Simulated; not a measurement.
# Polarisability and absorbance of two-dimensional ZrSe2 (model structure)

Wanted: the polarisability per area and the absorbance of a ZrSe2 (model structure) sheet. The structure is a model built here, which may or may not match a known phase.

Calculated with an electronic-structure code; DFT, PBE, plane-wave PAW, default files, scalar-relativistic, independent-particle optical response without local fields.

### Step 1. The structure

The cell holds 3 atoms: 1 Zr and 2 Se. Cell: a = 3.655 Å, b = 3.655 Å, c = 30.136 Å, α = 90.0°, β = 90.0°, γ = 120.0°. All Ti replaced by Zr in a single layer of TiSe2. Vacuum lies along c. The height across the vacuum is the one that the program set for its solve, not the one typed.

### Step 2. Relaxation

Spectra hang on bond lengths, so the cell is first brought to its minimum.

This step: DFT, PBE, plane-wave PAW, default files, scalar-relativistic, relaxation.

input.yaml

```yaml
crystal:
  lattice:
    - [3.65534, 0.0, 0.0]
    - [-1.82767, 3.1656173, 0.0]
    - [0.0, 0.0, 19.0644416]
  atoms:
    - { symbol: Zr, position: [0.33333333, 0.66666667, 0.5] }
    - { symbol: Se, position: [0.0, 0.0, 0.58308312] }
    - { symbol: Se, position: [0.66666667, 0.33333333, 0.41691688] }
  periodic: [true, true, false]
kpoints:
  mp_grid: { grid: [8, 8, 1] }
scf:
  occupations: { method: fermi_dirac, width: 0.05 }
hamiltonian:
  xc: pbe
  pseudopotentials: { kind: paw }
output:
  forces: true
  stress: true
relax:
  f_tol: 0.02
  max_steps: 50
  cell: {}
```

Command:

```console
> dft run input.yaml --threads 4 --pin off --max-ram 8192MiB --backend cpu --events-out ev --progress --plain --runs-dir out
```

Numbers of over 12 decimals in the logs are rounded to 6 here.

Output:

```text
Warning: crystal.periodic: the lattice vector that does not repeat stood 0.000° off the slab's normal, 19.064 Å along it as the deck builds it. The run solves the slab on a vector along the normal, 30.136 Å long, with every atom where it was (on the deck's vector they left 15.90 Å outside them, and the widest stretch free of ions among them is 1.58 Å). A fractional position that the run reports is one of the run's ce [...]
crystal.periodic: the lattice vector that does not repeat stood 0.000° off the slab's normal, 19.064 Å along it as the deck builds it. The run solves the slab on a vector along the normal, 30.136 Å long, with every atom where it was (on the deck's vector they left 15.90 Å outside them, and the widest stretch free of ions among them is 1.58 Å). A fractional position that the run reports is one of the run's cell, which [...]
Engine: dft, x86_64-unknown-linux-gnu
Pseudopotentials: kind: paw
Pseudopotential: Zr, paw, valence charge 12, recommended cutoff 420 eV (normal), Zr.paw
Pseudopotential: Se, paw, valence charge 16, recommended cutoff 420 eV (normal), Se.paw
Functional definition: PBE
  parameter kappa = 0.804
  parameter beta = 0.066725
  exchange = pbe_x(kappa = kappa, mu = beta*pi^2/3)
  correlation = pbe_c(beta = beta)
Crystal: 3 atoms, lattice volume = 348.713 Å³
Basis set: ecut = 420 eV, 6701 PW (Γ), exchange–correlation on 50×50×432 points (8 copies of the dense FFT grid, shifted against one another)
Bands: 27, of which v1, the nominal top of the filled ones, is band 22 counted from 1 (21 counted from 0)
Symmetry: 12 space group operations
Space group: P-3m1 (ITA 164), of the structure as read, at distance tolerance 7.0e-5 Å
k-points: 10 of 64
Non-local potential: Zr, projectors of the file, l = 0: 3, l = 1: 2, l = 2: 2, l = 3: 2
Non-local potential: Se, projectors of the file, l = 0: 2, l = 1: 2, l = 2: 3, l = 3: 1
PAW form: soft (Blöchl's): semilocal exchange-correlation on the pseudo side does not see the compensation charge
PAW one-centre angular grid: Zr, 590 points (default); XC on 64 Gauss nodes
PAW one-centre angular grid: Se, 590 points (default); XC on 64 Gauss nodes
Initial density: superposition of atomic densities (neutral atoms: chi_scale 0, normalization atom), corrected by the library's trained network
Initial wavefunctions: pseudopotential atomic-orbital guess
Functional: x = pbe(κ = 0.804, μ = 0.219515), c = pbe(β = 0.066725)
SCF iter   1: F=—  HF=-15125.923137 eV  |F-HF|=—  |Δ(HF+E_count)|=         —  Δρ=6.20e-4  dr2=1.50e-3  ethr=1.77e-3  ⟨swp⟩=11.4  Hψ=1562  notcnv=0
preconditioner: auto → LDOS  [insulator: Δε(μ)=0.163 eV  Ē_g=8.160 eV  σ=0.050 eV  W_gap=0.66  n_scr=18 (ndim 8)  ℏωp=8.0 eV  f_vac=0.773  D(μ)=0.45/eV (n_scr^D=4)  ε∞_Penn≈2.0  β→1.0]
SCF iter   2: F=—  HF=-15125.921479 eV  |F-HF|=—  |Δ(HF+E_count)|=   1.66e-3  Δρ=3.94e-4  dr2=3.65e-3  ethr=3.41e-6  ⟨swp⟩=4.6  Hψ=853  notcnv=0  defer=2
SCF iter   3: F=—  HF=-15125.920853 eV  |F-HF|=—  |Δ(HF+E_count)|=   6.26e-4  Δρ=2.15e-4  dr2=5.93e-4  ethr=3.41e-6  ⟨swp⟩=3.2  Hψ=445  notcnv=0  defer=2
SCF iter   4: F=—  HF=-15125.920764 eV  |F-HF|=—  |Δ(HF+E_count)|=   8.94e-5  Δρ=3.47e-5  dr2=8.64e-6  ethr=1.35e-6  ⟨swp⟩=2.4  Hψ=346  notcnv=0  defer=2
SCF iter   5: F=—  HF=-15125.920841 eV  |F-HF|=—  |Δ(HF+E_count)|=   7.68e-5  Δρ=1.19e-5  dr2=1.36e-6  ethr=1.96e-8  ⟨swp⟩=4.3  Hψ=638  notcnv=0  defer=2
SCF iter   6: F=-15125.920841 eV  HF=-15125.920841 eV  |F-HF|=2.85e-8  |Δ(HF+E_count)|=   1.46e-7  Δρ=1.18e-6  dr2=1.08e-8  ethr=2.27e-10  ⟨swp⟩=6.2  Hψ=1343  notcnv=0
SCF 1 converged in 6 iterations: F = -15125.920841 eV  dr2 = 1.08e-8
  greatest PAW one-centre occupation: 1.000 electrons in one spin orbital (limit 2), on the Se atom at site 2 (counted from 0), in its partial waves of l = 2
relax step   1: F+E_penalty+E_count = -15125.92084114 eV  Δ(F+E_penalty+E_count) = +0.000e0 eV  max|allowed force component| = 7.093e-1 eV/Å  Δτ_max = 0.0000 Å  P = +5.039 N/m  Ω = 348.713 Å³  fix = [c, alpha, beta]  reactions: c +0.000 N/m  (6 SCF iters, dr2 threshold 1.00e-7 eV, accepted)
Crystal: 3 atoms, lattice volume = 374.393 Å³
Basis set: ecut = 420 eV, 7349 PW (Γ), exchange–correlation on 50×50×432 points (8 copies of the dense FFT grid, shifted against one another)
Initial density: handed on by an earlier stage of this run
Initial wavefunctions: those handed on with the density
iter 1 solved again at ethr=1.04e-3 eV; its pass at ethr=3.10e-3 eV (dr2=4.59e-1 eV) is discarded
SCF iter   1: F=—  HF=-15126.034554 eV  |F-HF|=—  |Δ(HF+E_count)|=         —  Δρ=4.76e-3  dr2=4.58e-1  ethr=1.04e-3  ⟨swp⟩=2.0  Hψ=1701  notcnv=0
preconditioner: auto → Resta (q_TF=auto, 1.909 Å⁻¹)  ε∞=2.0  [insulator: Δε(μ)=0.427 eV  Ē_g=7.674 eV  σ=0.050 eV  W_gap=0.97  n_scr=18 (ndim 8)  ℏωp=7.7 eV  f_vac=0.767  D(μ)=0.04/eV (n_scr^D=0)  ε∞_Penn≈2.0  vacuum switching on, ρ_ref=4.3e-3 e/Å³]
SCF iter   2: F=—  HF=-15126.018494 eV  |F-HF|=—  |Δ(HF+E_count)|=   1.61e-2  Δρ=5.48e-3  dr2=3.91e-1  ethr=1.04e-3  ⟨swp⟩=4.1  Hψ=504  notcnv=0
preconditioner: auto → LDOS  [insulator: Δε(μ)=0.496 eV  Ē_g=7.306 eV  σ=0.050 eV  W_gap=0.66  n_scr=18 (ndim 8)  ℏωp=7.7 eV  f_vac=0.768  D(μ)=0.88/eV (n_scr^D=6)  ε∞_Penn≈2.1  β→1.0]
SCF iter   3: F=—  HF=-15125.962094 eV  |F-HF|=—  |Δ(HF+E_count)|=   5.64e-2  Δρ=6.36e-4  dr2=2.36e-3  ethr=8.89e-4  ⟨swp⟩=3.0  Hψ=469  notcnv=0
SCF iter   4: F=—  HF=-15125.959612 eV  |F-HF|=—  |Δ(HF+E_count)|=   2.48e-3  Δρ=2.53e-4  dr2=2.19e-4  ethr=5.37e-6  ⟨swp⟩=3.7  Hψ=636  notcnv=0
SCF iter   5: F=—  HF=-15125.959676 eV  |F-HF|=—  |Δ(HF+E_count)|=   6.38e-5  Δρ=9.11e-5  dr2=3.22e-5  ethr=4.99e-7  ⟨swp⟩=3.0  Hψ=560  notcnv=0
SCF iter   6: F=—  HF=-15125.959678 eV  |F-HF|=—  |Δ(HF+E_count)|=   2.27e-6  Δρ=3.24e-5  dr2=5.26e-6  ethr=7.32e-8  ⟨swp⟩=2.8  Hψ=403  notcnv=0
SCF iter   7: F=-15125.959679 eV  HF=-15125.959679 eV  |F-HF|=8.30e-9  |Δ(HF+E_count)|=   1.03e-6  Δρ=4.66e-6  dr2=7.71e-8  ethr=6.82e-10  ⟨swp⟩=5.9  Hψ=1424  notcnv=0
SCF 2 converged in 7 iterations: F = -15125.959679 eV  dr2 = 7.71e-8
relax step   2: F+E_penalty+E_count = -15125.95967919 eV  Δ(F+E_penalty+E_count) = -3.884e-2 eV  max|allowed force component| = 9.389e-1 eV/Å  Δτ_max = 0.1047 Å  P = -1.648 N/m  Ω = 374.393 Å³  energy of the carried Pulay correction = -6.040e-4 eV  fix = [c, alpha, beta]  reactions: c -0.000 N/m  (7 SCF iters, dr2 threshold 3.00e-7 eV, accepted)
Crystal: 3 atoms, lattice volume = 382.474 Å³
Basis set: ecut = 420 eV, 7469 PW (Γ), exchange–correlation on 50×50×432 points (8 copies of the dense FFT grid, shifted against one another)
iter 1 solved again at ethr=7.72e-5 eV; its pass at ethr=3.10e-3 eV (dr2=3.39e-2 eV) is discarded
SCF iter   1: F=—  HF=-15126.063514 eV  |F-HF|=—  |Δ(HF+E_count)|=         —  Δρ=2.26e-3  dr2=4.89e-2  ethr=7.72e-5  ⟨swp⟩=2.8  Hψ=1771  notcnv=0
eigensolver tolerance schedule calibrated: the retry pair's looser diagonalisation under-reported the residual by θ = 0.31 (0.19/decade); ethr = c·dr2/N_el runs at the constant in force after the calibration composes with the one it found (an armed cap, an earlier calibration), c = 2.8e-2
preconditioner: auto → Resta (q_TF=auto, 1.903 Å⁻¹)  ε∞=2.0  [insulator: Δε(μ)=0.523 eV  Ē_g=7.627 eV  σ=0.050 eV  W_gap=0.99  n_scr=24 (ndim 8)  ℏωp=7.6 eV  f_vac=0.776  D(μ)=0.02/eV (n_scr^D=0)  ε∞_Penn≈2.0  vacuum switching on, ρ_ref=4.2e-3 e/Å³]
SCF iter   2: F=—  HF=-15126.057983 eV  |F-HF|=—  |Δ(HF+E_count)|=   5.53e-3  Δρ=1.47e-3  dr2=1.91e-2  ethr=3.06e-5  ⟨swp⟩=3.0  Hψ=541  notcnv=0
SCF iter   3: F=—  HF=-15126.054832 eV  |F-HF|=—  |Δ(HF+E_count)|=   3.15e-3  Δρ=6.94e-4  dr2=1.96e-3  ethr=1.20e-5  ⟨swp⟩=3.0  Hψ=496  notcnv=0
SCF iter   4: F=—  HF=-15126.054649 eV  |F-HF|=—  |Δ(HF+E_count)|=   1.83e-4  Δρ=1.78e-4  dr2=1.21e-4  ethr=1.23e-6  ⟨swp⟩=3.3  Hψ=560  notcnv=0
SCF iter   5: F=—  HF=-15126.054727 eV  |F-HF|=—  |Δ(HF+E_count)|=   7.79e-5  Δρ=4.51e-5  dr2=9.04e-6  ethr=7.60e-8  ⟨swp⟩=3.0  Hψ=555  notcnv=0
SCF iter   6: F=-15126.054729 eV  HF=-15126.054729 eV  |F-HF|=3.70e-7  |Δ(HF+E_count)|=   1.30e-6  Δρ=7.71e-6  dr2=2.64e-7  ethr=1.88e-10  ⟨swp⟩=5.2  Hψ=1493  notcnv=0
SCF 3 converged in 6 iterations: F = -15126.054729 eV  dr2 = 2.64e-7
relax step   3: F+E_penalty+E_count = -15126.05472900 eV  Δ(F+E_penalty+E_count) = -9.505e-2 eV  max|allowed force component| = 3.842e-3 eV/Å  Δτ_max = 0.1196 Å  P = -0.551 N/m  Ω = 382.474 Å³  energy of the carried Pulay correction = -7.854e-4 eV  fix = [c, alpha, beta]  reactions: c -0.000 N/m  (6 SCF iters, dr2 threshold 3.00e-7 eV, accepted)
[...]
relax step   4: F+E_penalty+E_count = -15126.05790832 eV  Δ(F+E_penalty+E_count) = -3.179e-3 eV  max|allowed force component| = 3.563e-3 eV/Å  Δτ_max = 0.0103 Å  P = -0.052 N/m  Ω = 377.596 Å³  energy of the carried Pulay correction = -6.764e-4 eV  fix = [c, alpha, beta]  reactions: c -0.000 N/m  (5 SCF iters, dr2 threshold 3.00e-7 eV, accepted)
[...]
relax step   5: F+E_penalty+E_count = -15126.05795798 eV  Δ(F+E_penalty+E_count) = -4.966e-5 eV  max|allowed force component| = 1.687e-4 eV/Å  Δτ_max = 0.0016 Å  P = -0.003 N/m  Ω = 377.049 Å³  energy of the carried Pulay correction = -6.641e-4 eV  fix = [c, alpha, beta]  reactions: c -0.000 N/m  (5 SCF iters, dr2 threshold 3.88e-9 eV, accepted)
Basis set: ecut = 420 eV, 7373 PW (Γ), exchange–correlation on 54×54×432 points (8 copies of the dense FFT grid, shifted against one another)
Initial wavefunctions: pseudopotential atomic-orbital guess (no wavefunctions were taken with the density)
iter 1 solved again at ethr=8.70e-7 eV; its pass at ethr=3.10e-3 eV (dr2=3.83e-4 eV) is discarded
SCF iter   1: F=—  HF=-15126.041079 eV  |F-HF|=—  |Δ(HF+E_count)|=         —  Δρ=3.94e-4  dr2=1.54e-5  ethr=8.70e-7  ⟨swp⟩=5.5  Hψ=2377  notcnv=0
preconditioner: auto → Resta (q_TF=auto, 1.907 Å⁻¹)  ε∞=2.0  [insulator: Δε(μ)=0.507 eV  Ē_g=7.732 eV  σ=0.050 eV  W_gap=0.99  n_scr=18 (ndim 8)  ℏωp=7.6 eV  f_vac=0.773  D(μ)=0.02/eV (n_scr^D=0)  ε∞_Penn≈2.0  vacuum switching on, ρ_ref=4.3e-3 e/Å³]
SCF iter   2: F=—  HF=-15126.052511 eV  |F-HF|=—  |Δ(HF+E_count)|=   1.14e-2  Δρ=1.98e-4  dr2=3.46e-6  ethr=3.50e-8  ⟨swp⟩=3.8  Hψ=539  notcnv=0
SCF iter   3: F=—  HF=-15126.058348 eV  |F-HF|=—  |Δ(HF+E_count)|=   5.84e-3  Δρ=3.04e-5  dr2=3.64e-7  ethr=7.85e-9  ⟨swp⟩=3.9  Hψ=490  notcnv=0
SCF iter   4: F=—  HF=-15126.058618 eV  |F-HF|=—  |Δ(HF+E_count)|=   2.70e-4  Δρ=6.75e-6  dr2=2.75e-7  ethr=8.27e-10  ⟨swp⟩=3.6  Hψ=528  notcnv=0
SCF iter   5: F=—  HF=-15126.058635 eV  |F-HF|=—  |Δ(HF+E_count)|=   1.73e-5  Δρ=2.27e-6  dr2=5.69e-8  ethr=6.25e-10  ⟨swp⟩=2.7  Hψ=388  notcnv=0
SCF iter   6: F=—  HF=-15126.058637 eV  |F-HF|=—  |Δ(HF+E_count)|=   1.08e-6  Δρ=5.81e-7  dr2=1.97e-9  ethr=1.29e-10  ⟨swp⟩=2.7  Hψ=376  notcnv=0
SCF iter   7: F=—  HF=-15126.058637 eV  |F-HF|=—  |Δ(HF+E_count)|=   3.23e-7  Δρ=1.63e-7  dr2=2.43e-10  ethr=4.49e-12  ⟨swp⟩=3.1  Hψ=445  notcnv=0
SCF iter   8: F=-15126.058637 eV  HF=-15126.058637 eV  |F-HF|=2.69e-10  |Δ(HF+E_count)|=   8.43e-9  Δρ=4.11e-8  dr2=9.16e-12  ethr=1.00e-12  ⟨swp⟩=8.0  Hψ=1716  notcnv=0
SCF 6 converged in 8 iterations: F = -15126.058637 eV  dr2 = 9.16e-12
relax step   6: F+E_penalty+E_count = -15126.05863685 eV  Δ(F+E_penalty+E_count) = -6.789e-4 eV  max|allowed force component| = 3.024e-4 eV/Å  Δτ_max = 0.0000 Å  P = -0.003 N/m  Ω = 377.049 Å³  fix = [c, alpha, beta]  reactions: c -0.000 N/m  stress off target by 3.00e-3 N/m on what of the cell is left free  SCF on the basis re-selected at this cell (its energy is not comparable with the rows above)  (8 SCF iters)
basis re-selected at this cell: Δ(F+E_penalty+E_count) = -6.789e-4 eV, ΔP = +0.000 N/m vs the last step (what re-selecting the basis moved, of the pressure what is left beyond the Pulay correction that the steps carried, after the strain that the cell walked since its last selection, with what the two solves' SCF thresholds leave and, on support functions, any second-order correction that the steps lacked; it is no measure of the basis error at this ecutwfc). The dense FFT grid was sized anew with the basis: this SCF ran on 27×27×216 points, the steps before it on 25×25×216, so part of this shift can come from that change (see relax.cell in the input reference). [rest of the remark cut]
SCF converged after 8 iterations
Free energy (F): -15126.058637 eV
Harris-Foulkes:  -15126.058637 eV  (|F-HF|=2.69e-10)
Internal energy: -15126.058299 eV  (E = F + TS)
E sigma→0 (E₀):  -15126.058468 eV
Entropy (-TS):   -0.000338 eV (-0.113 meV/atom)
Fermi energy:    -5.389884 eV
--- Per-component energies (eV) ---
  E_band       = -1523.581378
  E_kinetic    = 569.051856
  E_local      = -88036.418154  (includes V_loc(G=0)·N_el)
  E_nonlocal   = -1114.136129
  E_hartree    = 43543.077264
  E_xc         = -370.644424
  E_vxc        = -387.875534  (∫ρ·V_xc dr)
  E_paw        = -6775.271259  (= ΣΔE_a)
  E_vpaw       = 359.643569  (= ΣTr[D̂ρ^β])
  E_aug_tail   = -0.001169  (compensation charges beyond the density's cutoff)
  E_ewald      = 37058.283716
  E_smearing   = -0.000338  (= −TS)
  E_closure    = 0.000000  (closes the sum)
  Σ components = -15126.058637   (vs F -15126.058637, Δ=0.00e0)
--- Forces (eV/Å), atoms counted from 1 ---
  atom   1  Zr     0.00000000     0.00000000     0.00000000
  atom   2  Se     0.00000000     0.00000000    -0.00030238
  atom   3  Se    -0.00000000    -0.00000000     0.00030238
  max |Σ_I F_I| component: 4.63e-18 eV/Å
--- 2D stress c σ (N/m, compression-positive) ---
       -0.002999      -0.000000       0.000000
       -0.000000      -0.002999      -0.000000
        0.000000      -0.000000      -0.000000
  P = ½ c Tr σ = -0.0030 N/m
--- Relaxed structure (5 steps of the walk, 5 accepted, 1 SCFs on fresh bases) ---
  F+E_penalty+E_count = -15126.05863685 eV   max|allowed force component| = 3.024e-4 eV/Å   (the final SCF, on the basis selected at the relaxed cell)
  cell:  # Å, volume = 377.0488 Å³
    - [3.800954, 0.0, 0]
    - [-1.900477, 3.291723, 0]
    - [0, 0, 30.135733]
  atoms:
    - { symbol: Zr, position: [0.333333, 0.666667, 0.316310] }
    - { symbol: Se, position: [0, 0, 0.368772] }
    - { symbol: Se, position: [0.666667, 0.333333, 0.263848] }
```

The job ended after 5.4 s (4 threads of AMD EPYC 9R45, shared host; peak memory 0.79 GiB; 17 s of CPU time).

With the open boundary the program solves in a cell lengthened to 30.1 Å along the normal; volumes below are of that cell.

Step by step:

```
step  energy less that of the first step (eV)  largest force component (eV/Å)  volume (Å³)
   1                                   0.0000                          0.7093       348.71
   2                                  -0.0388                          0.9389       374.39
   3                                  -0.1339                          0.0038       382.47
   4                                  -0.1371                          0.0036       377.60
   5                                  -0.1371                          0.0002       377.05
  6*                                  -0.1378                          0.0003       377.05
```

Relaxation steps marked * repeat the geometry before them on a plane-wave basis chosen anew for their cell, so energy and pressure can jump there.

Forces are held to the 12 operations that the run works with; a distortion that breaks them can't arise in this run.

```
cell as run  before  after  change
      a (Å)   3.655  3.801  +4.0 %
      b (Å)   3.655  3.801  +4.0 %
```

The relaxed structure:

```xyz
3
Lattice="3.8010 0.0000 0.0000 -1.9005 3.2917 0.0000 0.0000 0.0000 30.1357" Properties=species:S:1:pos:R:3
Zr    0.0000    2.1945    9.5322
Se    0.0000    0.0000   11.1132
Se    1.9005    1.0972    7.9512
```

The relaxation ends with a largest force component of 3.0e-4 eV/Å.

### Step 3. Ground state and bands

The self-consistent density comes first; it also tells whether there is a gap, which decides the occupations and the need for a Drude term.

This step: DFT, PBE, plane-wave PAW, default files, scalar-relativistic, ground state.

The cell differs from the one that the last finished run ended in (c 30.136 → 18.160 Å).

input.yaml

```yaml
crystal:
  lattice:
    - [3.8009539186, 0.0, 0.0]
    - [-1.9004769593, 3.2917226521, 0.0]
    - [0.0, 0.0, 18.16]
  atoms:
    - { symbol: Zr, position: [0.3333333333, 0.6666666667, 0.5] }
    - { symbol: Se, position: [0.0, 0.0, 0.5870583617] }
    - { symbol: Se, position: [0.6666666667, 0.3333333333, 0.4129416383] }
kpoints:
  mp_grid: { grid: [8, 8, 1] }
  band_path:
    path:
      - [0.0, 0.0, 0.0]
      - [0.5, 0.0, 0.0]
      - [0.33333333, 0.33333333, 0.0]
      - [0.0, 0.0, 0.0]
    npoints: 20
scf:
  occupations: { method: fermi_dirac, width: 0.05 }
  n_extra_bands: 7
hamiltonian:
  xc: pbe
  pseudopotentials: { kind: paw }
output:
  forces: true
  stress: true
  populations: true
  write_bands: true
```

Output:

```text
[...]
Crystal: 3 atoms, lattice volume = 227.212 Å³
Basis set: ecut = 420 eV, 4417 PW (Γ), exchange–correlation on 54×54×250 points (8 copies of the dense FFT grid, shifted against one another)
Bands: 29, of which v1, the nominal top of the filled ones, is band 22 counted from 1 (21 counted from 0)
Symmetry: 12 space group operations
[...]
k-points: 10 of 64
[...]
SCF iter   1: F=—  HF=-15126.058151 eV  |F-HF|=—  |Δ(HF+E_count)|=         —  Δρ=7.52e-4  dr2=2.05e-3  ethr=1.77e-3  ⟨swp⟩=7.4  Hψ=1333  notcnv=0
[...]
SCF iter   6: F=-15126.058634 eV  HF=-15126.058634 eV  |F-HF|=5.39e-9  |Δ(HF+E_count)|=   1.88e-7  Δρ=1.72e-6  dr2=6.97e-9  ethr=2.27e-10  ⟨swp⟩=11.7  Hψ=1464  notcnv=0
SCF 1 converged in 6 iterations: F = -15126.058634 eV  dr2 = 6.97e-9
[...]
NSCF: frozen V_eff on 61 k-points
SCF converged after 6 iterations
Free energy (F): -15126.058634 eV
[...]
Internal energy: -15126.058297 eV  (E = F + TS)
E sigma→0 (E₀):  -15126.058466 eV
Entropy (-TS):   -0.000338 eV (-0.113 meV/atom)
Fermi energy:    -0.533592 eV
[...]
--- Forces (eV/Å), atoms counted from 1 ---
  atom   1  Zr     0.00000000     0.00000000     0.00000000
  atom   2  Se     0.00000000    -0.00000000    -0.00031572
  atom   3  Se     0.00000000     0.00000000     0.00031572
  max |Σ_I F_I| component: 6.31e-29 eV/Å
--- Stress (GPa, compression-positive) ---
       -0.001655      -0.000000       0.000000
        0.000000      -0.001655       0.000000
        0.000000       0.000000      -0.000725
  P = ⅓ Tr σ = -0.0013 GPa (-0.013 kbar)
--- Band table (eV; the first three rows and the last of 10) ---
  k-point 0: bands = [... 18 lower, -3.2535, -1.8723, -0.7710, -0.7710, 0.3553, 0.3553, 0.9469, 3.7170, ... 3 higher]
  k-point 1: bands = [... 18 lower, -3.1829, -1.8333, -1.5509, -1.2274, 0.3973, 0.8601, 1.2629, 3.0051, ... 3 higher]
  k-point 2: bands = [... 18 lower, -3.2400, -3.0807, -1.7149, -1.5366, 0.1021, 1.4410, 1.7015, 2.9054, ... 3 higher]
  k-point 9: bands = [... 18 lower, -3.6442, -2.9828, -2.9226, -2.5097, 0.9041, 1.6859, 1.7668, 3.3401, ... 3 higher]
--- Löwdin populations: 3 sites ---
  site symbol       q [e]
     0     Zr     11.2400
     1     Se     16.3134
     2     Se     16.3134
  spilling = 0.003027 (of n_electrons = 44.000000)
```

Wall time 2.2 s (4 threads); peak memory 0.66 GiB; 5.5 s of CPU time.

In the SCF lines HF is the Harris–Foulkes energy and dr2 the Hartree energy of the density residual, in eV; the loop may stop once dr2 is under the threshold and the program's other checks hold. Hψ counts applications of the Hamiltonian.

Read-outs, printed or worked out from the files:

```
free energy                  : -15126.0586 eV
Fermi energy                 : -0.5336 eV
gap by band count            : 0.5072 eV
electrons                    : 44
symmetry operations          : 12
gap on the path              : 0.5072 eV
least direct gap on the path : 1.126 eV
```

There is a gap, 0.51 eV on the path, so no carriers' term is needed.

Electronic bands along the path, in eV, zero at the Fermi level; v1 is the highest filled band, c1 the lowest empty one:

```
  point     v4     v3     v2     v1    c1    c2    c3    c4
      Γ  -2.72  -1.34  -0.24  -0.24  0.89  0.89  1.48  4.25
halfway  -2.71  -2.55  -1.18  -1.00  0.64  1.98  2.23  3.44
      M  -2.73  -2.65  -1.71  -1.28  0.27  2.35  2.70  4.50
halfway  -2.68  -2.57  -2.27  -1.78  1.02  2.33  2.44  3.92
      K  -3.62  -2.32  -2.32  -2.18  1.61  2.19  2.19  4.15
halfway  -3.01  -2.31  -1.93  -1.03  1.19  1.57  2.51  3.51
      Γ  -2.72  -1.34  -0.24  -0.24  0.89  0.89  1.48  4.25
```

(Continued in part 2 of 2.)

[Logs are printed without paths, hosts, clocks, repeated set-up lines and the standing remarks that a program may print on its own settings, such as how far it seeks lower states.]

[Hosts, paths, dates, database ids (printed as entryN), source tags and the programs' standing remarks are cut or masked in the printed files.]
